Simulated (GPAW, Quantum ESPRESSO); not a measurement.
The Ti L₃ edge of atom 3 in TiTe2 (P-3m1), with 6 Te at 2.77 Å (octahedral, site symmetry -3m), was computed in 2 ways: excited-electron core hole (neutral cell) and no core hole. Program and functional: GPAW, PBE, Gaussian full width 0.9 eV up to 4 eV, rising linearly to 3.5 eV at 25 eV; cells of 3 and 12 atoms (the run without a hole in the smaller).

Each run is counted from its own lowest empty level or Fermi level and scaled to a mean of 1 over its first 20 eV.

| E (eV) | run 1 | run 2 |
| --- | --- | --- |
| -2.0 | 0.00 | 0.00 |
| -1.0 | 0.01 | 0.02 |
| 0.0 | 1.30 | 3.96 |
| 1.0 | 5.65 | 5.75 |
| 2.0 | 3.38 | 4.18 |
| 3.0 | 3.03 | 1.14 |
| 4.0 | 0.28 | 0.07 |
| 5.0 | 0.22 | 0.19 |
| 6.0 | 0.41 | 0.39 |
| 7.0 | 0.63 | 0.58 |
| 8.0 | 0.62 | 0.56 |
| 9.0 | 0.42 | 0.40 |
| 10.0 | 0.44 | 0.41 |
| 11.0 | 0.44 | 0.43 |
| 12.0 | 0.47 | 0.43 |
| 13.0 | 0.46 | 0.43 |
| 14.0 | 0.44 | 0.42 |
| 15.0 | 0.39 | 0.40 |
| 16.0 | 0.40 | 0.38 |
| 17.0 | 0.40 | 0.37 |
| 18.0 | 0.37 | 0.36 |
| 19.0 | 0.35 | 0.35 |
| 20.0 | 0.35 | 0.35 |
| 21.0 | 0.36 | 0.36 |
| 22.0 | 0.36 | 0.35 |
| 23.0 | 0.34 | 0.33 |
| 24.0 | 0.32 | 0.32 |
| 25.0 | 0.31 | 0.33 |
| 26.0 | 0.34 | 0.34 |
| 27.0 | 0.36 | 0.36 |
| 28.0 | 0.37 | 0.37 |
| 29.0 | 0.37 | 0.38 |
| 30.0 | 0.36 | 0.37 |
| 31.0 | 0.36 | 0.36 |
| 32.0 | 0.35 | 0.34 |

Question: Which run is which?

Run 1: no core hole (area from −2 to 6 eV 14.1, main maxima 1.2 eV (6.22), 2.6 eV (3.50) and 7.5 eV (0.69)). Run 2: excited-electron core hole (neutral cell) (area from −2 to 6 eV 15.4, main maxima 0.6 eV (6.87), 2.0 eV (4.18) and 7.5 eV (0.63)). With each curve scaled to its own mean, the area from −2 to 6 eV with the hole is 15.4 against 14.1, and the centre of weight from −1 to 20 eV moves by -0.6 eV (first and strongest maxima below 20 eV: 1.2 eV (6.22), 2.6 eV (3.50) and 7.5 eV (0.69) without the hole, 0.6 eV (6.87), 2.0 eV (4.18) and 7.5 eV (0.63) with it); the shape changes all the same, by 50 % r.m.s.

What the underlying runs cost (GPAW, PBE, TiTe2, cutoff 500 eV), all on 4 MPI ranks of Arm Neoverse V2, shared host:

| run | atoms | k-mesh | spectrum's k-mesh | empty bands | core hole | wall time |
| --- | --- | --- | --- | --- | --- | --- |
| SCF | 3 | 8×8×4 | – | – | – | 7 s |
| core-level spectrum | 3 | 10×10×5 | 6×6×3 | 56 | – | 16 s |
| core-level spectrum | 12 | 3×3×3 | 4×4×4 | 213 | XCH | 5.7 min |

[Hosts, paths, dates, database ids (printed as entryN), source tags and the programs' standing remarks are cut or masked in the printed files.]

[Lists of maxima count a maximum above −3 eV only where it reaches 4 % of the highest in the window and stands out from its surroundings by 2 % of it (1.5 % where it reaches 55 %); shoulders and weaker maxima are passed over, and of the rest the first, up to two pre-edge ones and the few strongest are named.]

[This study's Quantum ESPRESSO runs used version 7.5.]
